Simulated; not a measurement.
## Quasiparticle gap of SnS2 (P6_3mc)

Symmetry: P6_3mc, No. 186, hexagonal system. The conventional cell has a = 3.676 Å, b = 3.676 Å, c = 12.339 Å, α = 90.00°, β = 90.00°, γ = 120.00°. Nearest to Sn lie 6 S at 2.58 Å. S has 3 Sn at 2.58 Å nearest. Nearest to S lie 3 Sn at 2.58 Å. Farther neighbours and most contacts between anions are not listed.

```yaml
method: DFT, LDA, plane waves, PAW (and 1 further level or step)
program: unnamed code
settings_of_one_run: cutoff 420 eV, 12×12×2 k-mesh, smearing width 0.02 eV, default PAW, PAW set soft 2
cost: 2 runs, 4.7 min in all on 1 × NVIDIA GB200 (shared by 2 runs) with 16 threads of Arm Neoverse V2, shared host (the runs of this entry)
notes: The cell and positions are those that the Materials Project relaxed with its own functionals (PBE, PBE+U or r2SCAN), kept fixed. This is not the form that SnS2 usually takes at ambient conditions. Limits: no spin-orbit coupling.
lda_gap_over_mesh_and_path: 1.213 eV, from k = (0.133, 0.133, 0.000) to k = (0.500, 0.000, 0.000)
g0w0_lda_gap_over_37_of_38_irreducible_mesh_points: 2.151 eV, from k = (0.000, 0.167, 0.000) to k = (0.000, -0.500, 0.000)
gw_settings: 12×12×2 mesh, 485 empty bands, screening to 130 eV, hard PAW files
known_limits: finite bands, screening cutoff and k mesh; no spin-orbit coupling in G0W0
```

Over 37 of 38 irreducible mesh points the G0W0 gap is 2.151 eV, from k = (0.000, 0.167, 0.000) to k = (0.000, -0.500, 0.000). The LDA gap of this run on the mesh is 1.230 eV. Other states bound it: the two that bound the G0W0 gap lie 1.238 eV apart in LDA, so state for state the correction is 2.151 − 1.238 = +0.913 eV, while gap against gap it is 2.151 − 1.230 = +0.921 eV. The valence state moves by 5.779 − 6.182 = −0.403 eV and the conduction state by 7.930 − 7.420 = +0.510 eV, on the run's own scale; how far single levels stand from their limit in bands is not shown.

[Paths, hosts, dates, memory and timing lines, banners, echoed tables and standing remarks are left out of the program output.]

[Logs are printed without paths, hosts, clocks, repeated set-up lines and the standing remarks that a program may print on its own settings, such as how far it seeks lower states.]

[Runs of the session that timed out or met a known fault of the program may be left out.]

[Cells called generated may have been cut or substituted from an entry of the Crystallography Open Database or the Materials Project.]

[Hosts, paths, dates, database ids (printed as entryN), source tags and the programs' standing remarks are cut or masked in the printed files.]
